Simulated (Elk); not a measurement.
# Optical spectrum of RbBr, level by level

Settings are changed, step by step, from a base run on RbBr. The cell comes from an older database entry, whose edges can differ from later determinations, mostly by under a per cent.

Calculated with Elk 11.2.3 (patched build); DFT, LDA, all-electron APW+lo, Dirac cores, scalar-relativistic bands, independent-particle optical response without local fields.

Report form: the programs' logs are mostly left out.

The database entry behind the starting cell differs from later determinations by our own check (about 0.5 % short), so it need not match the best structure at ambient conditions.

**1. Set-up**

It takes space group Fm-3m (No. 225, cubic). Conventional cell: a = 6.854 Å, b = 6.854 Å, c = 6.854 Å, α = 90.00°, β = 90.00°, γ = 90.00°. Nearest to Rb lie 6 Br at 3.43 Å. Br has 6 Rb at 3.43 Å nearest. Farther neighbours and most contacts between anions are not listed.

**2. Ground state**

First the ground state: is it a metal or has it a gap?

This step: DFT, LDA, all-electron APW+lo, Dirac cores, scalar-relativistic bands, ground state (Elk 11.2.3 (patched build)).

elk.in reads:

```
tasks
  0
  120

xctype
  3

nempty
  12

lorbcnd
  .true.

rgkmax
  7.0

swidth
  0.0018375

maxscl
  100

epsengy
  1e-05

sppath
  './'

avec
  0.000000000000 6.476091429093 6.476091429093
  6.476091429093 0.000000000000 6.476091429093
  6.476091429093 6.476091429093 0.000000000000

atoms
  2
  'Rb.in'
  1
  0.000000000000 0.000000000000 0.000000000000   0.000 0.000 0.000
  'Br.in'
  1
  0.500000000000 0.500000000000 0.500000000000   0.000 0.000 0.000

ngridk
  8 8 8
```

On the command line:

```console
$ OMP_NUM_THREADS=4 elk
```

It took 6.9 s on 4 threads of Arm Neoverse V1, shared host; peak memory 0.08 GiB; 21 s of CPU time.

This step gave:

* total energy: -5581 Ha
* Fermi energy: 0.4266 eV
* DOS at the Fermi level: 2.00e-9 states/eV/cell
* gap on the k-mesh: 3.951 eV
* direct gap on the mesh: 3.951 eV

There is a gap, 3.95 eV on this mesh (points off the mesh can give less), so no carriers' term is needed.

**3. Independent particles**

The spectrum is a sum over vertical transitions between filled and empty bands at the fixed density, so many empty bands are needed.

This step: DFT, LDA, all-electron APW+lo, Dirac cores, scalar-relativistic bands, independent-particle optical response without local fields (Elk 11.2.3 (patched build)).

elk.in: that of step 2 with these lines changed.

```diff
@@ -1,4 +1,6 @@
 tasks
-  0
-  120
+  121
+
+optcomp
+  1 1
 
@@ -17,9 +19,7 @@
 swidth
-  0.0018375
+  0.0055124
 
-maxscl
-  100
-
-epsengy
-  1e-05
+wplot
+  400 100 0
+  0.0 0.58799
```

On the command line:

```console
$ OMP_NUM_THREADS=4 elk
```

It took 0.81 s on 4 threads; peak memory 0.04 GiB.

Read-outs, printed or worked out from the files:

- electronic dielectric constant ε∞, mean over x, y and z (by symmetry where fewer were run): 2.900
- main peak of Im epsilon, first axis: 9.084 eV

Values under the direct gap are tails of Lorentzian lines. Im ε, E ∥ x against photon energy; read off at these points:

```csv
photon energy (eV),"Im ε, E ∥ x"
0.00,0
0.50,0.00462
1.00,0.00958
1.50,0.0154
2.00,0.0226
2.50,0.0327
3.00,0.0489
3.50,0.0844
4.00,0.251
4.50,0.834
5.00,0.940
5.50,1.32
6.00,2.86
6.50,3.20
6.88,3.93
7.00,3.78
7.50,2.44
8.00,1.76
8.50,2.94
9.00,4.28
9.08,4.46
9.50,3.07
10.00,2.03
10.50,1.31
11.00,0.799
11.50,1.03
12.00,0.871
12.50,0.821
13.00,0.581
13.50,0.697
14.00,1.49
14.50,2.29
15.00,1.87
15.50,1.49
```

The most distinct maxima of the Im ε, E ∥ x lie at 6.88, 9.08 and 14.52 eV, the highest at 9.08 eV. 

**4. RPA with local fields**

The induced potential is part of this response.

This step: DFT, LDA, all-electron APW+lo, Dirac cores, scalar-relativistic bands, RPA, optical limit (Elk 11.2.3 (patched build)).

elk.in: that of step 3 with these lines changed.

```diff
@@ -1,3 +1,9 @@
 tasks
-  121
+  320
+
+fxctype
+  1
+
+gmaxrf
+  2.0
```

On the command line:

```console
$ OMP_NUM_THREADS=4 elk
```

Wall time 2.7 min (4 threads); peak memory 0.18 GiB.

Read-outs, printed or worked out from the files:

| Property | Result |
| --- | --- |
| electronic dielectric constant ε∞, mean over x, y and z (by symmetry where fewer were run) | 2.448 |
| main peak of Im epsilon, first axis | 7.002 eV |

The runs together. The Im ε by photon energy; read off at these points:

```csv
photon energy (eV),base run,RPA with local fields
0.00,0,-
0.50,0.00462,0.00334
1.00,0.00958,0.00694
1.50,0.0154,0.0111
2.00,0.0226,0.0165
2.50,0.0327,0.0240
3.00,0.0489,0.0363
3.50,0.0844,0.0647
4.00,0.251,0.208
4.50,0.834,0.716
5.00,0.940,0.734
5.50,1.32,0.953
6.00,2.86,1.81
6.50,3.20,1.91
6.88,3.93,2.75
7.00,3.78,2.89
7.50,2.44,1.81
8.00,1.76,1.04
8.50,2.94,1.53
9.00,4.28,2.10
9.08,4.46,2.42
9.20,3.94,2.79
9.50,3.07,2.43
10.00,2.03,2.34
10.50,1.31,1.85
11.00,0.799,1.06
11.50,1.03,1.09
12.00,0.871,0.770
12.50,0.821,0.776
13.00,0.581,0.446
13.50,0.697,0.454
14.00,1.49,0.476
14.50,2.29,0.719
15.00,1.87,1.01
15.50,1.49,1.06
```

ε∞ goes from 2.90 to 2.45 and the main peak, at 9.08 eV before, now lies at 7.00 eV (another peak of like height takes the lead), at 22 times the base run's time with the bands' step included (this step alone took 2.7 min, against 0.81 s).

**5. Bootstrap kernel**

A long-range kernel whose strength is iterated with ε.

This step: DFT, LDA, all-electron APW+lo, Dirac cores, scalar-relativistic bands, linear-response TDDFT with the bootstrap kernel, optical limit (Elk 11.2.3 (patched build)).

elk.in: that of step 4 with these lines changed.

```diff
@@ -4,3 +4,3 @@
 fxctype
-  1
+  210
```

On the command line:

```console
$ OMP_NUM_THREADS=4 elk
```

Wall time 2.7 min (4 threads); peak memory 0.18 GiB; 10 min of CPU time.

Read-outs, printed or worked out from the files:

```
electronic dielectric constant ε∞, mean over x, y and z (by symmetry where fewer were run) : 2.836
main peak of Im epsilon, first axis                                                        : 5.932 eV
```

The Im ε has structure finer than the step of the table below, so its rows give means over 0.5 eV, whole bins alone (the curve runs from 0.0400 to 16.0 eV). Peaks (eV: height): RPA with local fields 7.00: 2.89, 9.20: 2.79; bootstrap kernel 4.44: 1.63, 5.20: 2.42, 5.92: 3.71, 6.68: 3.64, 9.12: 3.28, 15.24: 1.42.

The runs together. Table of Im ε by photon energy; means over each step:

```csv
photon energy (eV),RPA with local fields,bootstrap kernel
0.5,0.00335,0.00542
1.0,0.00697,0.0113
1.5,0.0112,0.0185
2.0,0.0166,0.0279
2.5,0.0242,0.0419
3.0,0.0369,0.0668
3.5,0.0688,0.135
4.0,0.208,0.464
4.5,0.577,1.25
5.0,0.746,1.74
5.5,0.979,2.09
6.0,1.65,3.37
6.5,2.03,3.34
7.0,2.68,2.91
7.5,1.76,1.71
8.0,1.12,1.36
8.5,1.50,2.06
9.0,2.16,2.84
9.5,2.48,2.37
10.0,2.26,1.83
10.5,1.73,1.33
11.0,1.15,0.877
11.5,1.03,0.844
12.0,0.803,0.698
12.5,0.752,0.676
13.0,0.498,0.471
13.5,0.435,0.437
14.0,0.467,0.546
14.5,0.710,0.895
15.0,1.01,1.28
15.5,1.11,1.30
```

Against “RPA with local fields”: ε∞ goes from 2.45 to 2.84 and the main peak, at 7.00 eV before, now lies at 5.93 eV, at about the same cost with the bands' step included (this step alone took 2.7 min, against 2.7 min).

**6. Ground state with PBE**

The potential changes, so the ground state is converged anew from the last density.

This step: DFT, PBE, all-electron APW+lo, Dirac cores, scalar-relativistic bands, ground state (Elk 11.2.3 (patched build)).

elk.in: that of step 5 with these lines changed.

```diff
@@ -1,15 +1,7 @@
 tasks
-  320
-
-fxctype
-  210
-
-gmaxrf
-  2.0
-
-optcomp
-  1 1
+  1
+  120
 
 xctype
-  3
+  20
 
@@ -25,7 +17,9 @@
 swidth
-  0.0055124
+  0.0018375
 
-wplot
-  400 100 0
-  0.0 0.58799
+maxscl
+  100
+
+epsengy
+  1e-05
```

On the command line:

```console
$ OMP_NUM_THREADS=4 elk
```

Run time: 8.2 s. Hardware: 4 threads; peak memory 0.1 GiB.

This step gave:

* total energy: -5588 Ha
* Fermi energy: 0.7101 eV
* gap on the k-mesh: 4.381 eV
* direct gap on the mesh: 4.381 eV

With PBE the gap on the mesh is 4.38 eV, against 3.95 eV in the first ground state.

**7. Functional PBE**

The cell stays as it is, so only the potential changes with the functional.

This step: DFT, PBE, all-electron APW+lo, Dirac cores, scalar-relativistic bands, independent-particle optical response without local fields (Elk 11.2.3 (patched build)).

elk.in: that of step 6 with these lines changed.

```diff
@@ -1,4 +1,6 @@
 tasks
-  1
-  120
+  121
+
+optcomp
+  1 1
 
@@ -17,9 +19,7 @@
 swidth
-  0.0018375
+  0.0055124
 
-maxscl
-  100
-
-epsengy
-  1e-05
+wplot
+  400 100 0
+  0.0 0.58799
```

On the command line:

```console
$ OMP_NUM_THREADS=4 elk
```

Run time: 0.89 s. Hardware: 4 threads; peak memory 0.04 GiB; 3.8 s of CPU time.

Read-outs, printed or worked out from the files:

| Quantity | Value |
| --- | --- |
| electronic dielectric constant ε∞, mean over x, y and z (by symmetry where fewer were run) | 2.768 |
| main peak of Im epsilon, first axis | 9.279 eV |

The Im ε has structure finer than the step of the table below, so its rows give means over 0.5 eV, whole bins alone (the curve runs from 0 to 16.0 eV). Peaks (eV: height): base run 6.88: 3.93, 9.08: 4.46, 14.52: 2.30; functional PBE 7.24: 3.84, 9.28: 4.45, 14.64: 2.25.

The runs together. Table of Im ε by photon energy; means over each step:

```csv
photon energy (eV),base run,functional PBE
0.5,0.00463,0.00376
1.0,0.00962,0.00776
1.5,0.0154,0.0123
2.0,0.0227,0.0178
2.5,0.0330,0.0250
3.0,0.0496,0.0353
3.5,0.0891,0.0526
4.0,0.253,0.0975
4.5,0.686,0.293
5.0,0.955,0.638
5.5,1.38,1.06
6.0,2.60,1.56
6.5,3.26,2.72
7.0,3.56,3.40
7.5,2.28,3.02
8.0,1.83,1.94
8.5,2.91,2.42
9.0,3.96,3.38
9.5,3.07,3.69
10.0,2.12,2.56
10.5,1.37,1.63
11.0,0.897,0.986
11.5,0.953,0.902
12.0,0.876,0.899
12.5,0.820,0.920
13.0,0.629,0.700
13.5,0.698,0.696
14.0,1.38,1.11
14.5,2.18,1.96
15.0,1.95,1.87
15.5,1.54,1.68
```

ε∞ goes from 2.90 to 2.77 and the main peak goes from 9.08 to 9.28 eV, at about the same cost with the bands' step included (this step alone took 0.89 s, against 0.81 s).

**8. Ground state with TB-mBJ**

This step: DFT, mBJ, all-electron APW+lo, Dirac cores, scalar-relativistic bands, ground state (Elk 11.2.3 (patched build)).

elk.in: that of step 7 with these lines changed.

```diff
@@ -1,9 +1,10 @@
 tasks
-  121
-
-optcomp
-  1 1
+  1
+  120
 
 xctype
-  20
+  100 208 12
+
+metagga
+  .true.
 
@@ -19,7 +20,9 @@
 swidth
-  0.0055124
+  0.0018375
 
-wplot
-  400 100 0
-  0.0 0.58799
+maxscl
+  100
+
+epsengy
+  1e-05
```

On the command line:

```console
$ OMP_NUM_THREADS=4 elk
```

It took 39 s on 4 threads; peak memory 0.2 GiB.

Read-outs, printed or worked out from the files:

| Item | Value |
| --- | --- |
| Fermi energy | 1.368 eV |
| gap on the k-mesh | 6.837 eV |
| direct gap on the mesh | 6.837 eV |

With TB-mBJ the gap on the mesh is 6.84 eV, against 3.95 eV in the first ground state.

**9. Functional TB-mBJ**

The TB-mBJ potential is a meta-GGA potential fitted to gaps; it has no energy functional, so it serves for bands and spectra only.

This step: DFT, mBJ, all-electron APW+lo, Dirac cores, scalar-relativistic bands, independent-particle optical response without local fields (Elk 11.2.3 (patched build)).

elk.in: that of step 8 with these lines changed.

```diff
@@ -1,4 +1,6 @@
 tasks
-  1
-  120
+  121
+
+optcomp
+  1 1
 
@@ -20,9 +22,7 @@
 swidth
-  0.0018375
+  0.0055124
 
-maxscl
-  100
-
-epsengy
-  1e-05
+wplot
+  400 100 0
+  0.0 0.58799
```

On the command line:

```console
$ OMP_NUM_THREADS=4 elk
```

The job ended after 1 s (4 threads; peak memory 0.07 GiB).

Numbers from this step:

| Item | Value |
| --- | --- |
| electronic dielectric constant ε∞, mean over x, y and z (by symmetry where fewer were run) | 2.294 |
| main peak of Im epsilon, first axis | 9.220 eV |

TB-mBJ gaps from this build of Elk lie 0.1 to 0.25 eV off published all-electron values in test cases.

The runs together. Table of Im ε by photon energy; read off at these points:

```csv
photon energy (eV),base run,functional TB-mBJ
0.00,0,0
0.50,0.00462,0.00159
1.00,0.00958,0.00323
1.50,0.0154,0.00497
2.00,0.0226,0.00689
2.50,0.0327,0.00906
3.00,0.0489,0.0116
3.50,0.0844,0.0147
4.00,0.251,0.0185
4.50,0.834,0.0236
5.00,0.940,0.0306
5.50,1.32,0.0409
6.00,2.86,0.0583
6.50,3.20,0.0973
6.88,3.93,0.202
7.00,3.78,0.261
7.50,2.44,0.525
8.00,1.76,1.43
8.50,2.94,2.36
9.00,4.28,2.76
9.08,4.46,3.21
9.20,3.94,3.80
9.50,3.07,2.88
10.00,2.03,3.03
10.28,1.75,3.70
10.50,1.31,3.64
11.00,0.799,2.73
11.50,1.03,2.01
12.00,0.871,0.967
12.50,0.821,0.978
13.00,0.581,0.916
13.50,0.697,1.29
14.00,1.49,1.09
14.50,2.29,1.37
15.00,1.87,1.41
15.50,1.49,1.18
```

ε∞ goes from 2.90 to 2.29 and the main peak goes from 9.08 to 9.22 eV, at 5.2 times the base run's time with the bands' step included (this step alone took 1 s, against 0.81 s).

**10. RPA with local fields, TB-mBJ**

Local fields let the induced charge screen the field inside the cell, which as a rule lowers ε, most along directions where the density is uneven.

This step: DFT, mBJ, all-electron APW+lo, Dirac cores, scalar-relativistic bands, RPA, optical limit (Elk 11.2.3 (patched build)).

elk.in: that of step 9 with these lines changed.

```diff
@@ -1,3 +1,9 @@
 tasks
-  121
+  320
+
+fxctype
+  1
+
+gmaxrf
+  2.0
```

On the command line:

```console
$ OMP_NUM_THREADS=4 elk
```

It took 4.3 min on 4 threads; peak memory 0.19 GiB.

Numbers from this step:

* electronic dielectric constant ε∞, mean over x, y and z (by symmetry where fewer were run): 1.913
* main peak of Im epsilon, first axis: 9.307 eV
* centre of weight of the strongest loss peak in the window: 12.53 eV

TB-mBJ gaps from this build of Elk lie 0.1 to 0.25 eV off published all-electron values in test cases.

The runs together. Table of Im ε by photon energy; read off at these points:

```csv
photon energy (eV),functional TB-mBJ,"RPA with local fields, TB-mBJ"
0.00,0,-
0.50,0.00159,9.5e-4
1.00,0.00323,0.00194
1.50,0.00497,0.00298
2.00,0.00689,0.00412
2.50,0.00906,0.00540
3.00,0.0116,0.00689
3.50,0.0147,0.00869
4.00,0.0185,0.0109
4.50,0.0236,0.0138
5.00,0.0306,0.0179
5.50,0.0409,0.0239
6.00,0.0583,0.0343
6.50,0.0973,0.0594
7.00,0.261,0.177
7.50,0.525,0.328
8.00,1.43,0.766
8.50,2.36,1.12
9.00,2.76,1.30
9.20,3.80,1.96
9.32,3.57,2.15
9.50,2.88,1.65
10.00,3.03,1.22
10.28,3.70,1.49
10.50,3.64,1.71
11.00,2.73,1.99
11.50,2.01,1.76
12.00,0.967,1.45
12.50,0.978,0.906
13.00,0.916,0.638
13.50,1.29,0.641
14.00,1.09,0.519
14.50,1.37,0.550
15.00,1.41,0.597
15.12,1.46,0.633
15.50,1.18,0.727
```

Against “functional TB-mBJ”: ε∞ goes from 2.29 to 1.91 and the main peak goes from 9.22 to 9.31 eV, at 7.4 times that run's time with the bands' step included (this step alone took 4.3 min, against 1 s).

**11. Bootstrap kernel, TB-mBJ**

The bootstrap kernel takes its long-range strength from the dielectric function itself, with no typed parameter.

This step: DFT, mBJ, all-electron APW+lo, Dirac cores, scalar-relativistic bands, linear-response TDDFT with the bootstrap kernel, optical limit (Elk 11.2.3 (patched build)).

elk.in: that of step 10 with these lines changed.

```diff
@@ -4,3 +4,3 @@
 fxctype
-  1
+  210
```

On the command line:

```console
$ OMP_NUM_THREADS=4 elk
```

Run time: 4.4 min. Hardware: 4 threads; peak memory 0.19 GiB; 17 min of CPU time.

Numbers from this step:

```
electronic dielectric constant ε∞, mean over x, y and z (by symmetry where fewer were run) : 2.200
main peak of Im epsilon, first axis                                                        : 9.105 eV
centre of weight of the strongest loss peak in the window                                  : 12.07 eV
```

TB-mBJ gaps from this build of Elk lie 0.1 to 0.25 eV off published all-electron values in test cases.

(Part 1 of 2 ends here.)

[Machine, clock and banner lines and Python warnings are left out of the logs.]

[Logs are printed without paths, hosts, clocks, repeated set-up lines and the standing remarks that a program may print on its own settings, such as how far it seeks lower states.]

[Hosts, paths, dates, database ids (printed as entryN), source tags and the programs' standing remarks are cut or masked in the printed files.]
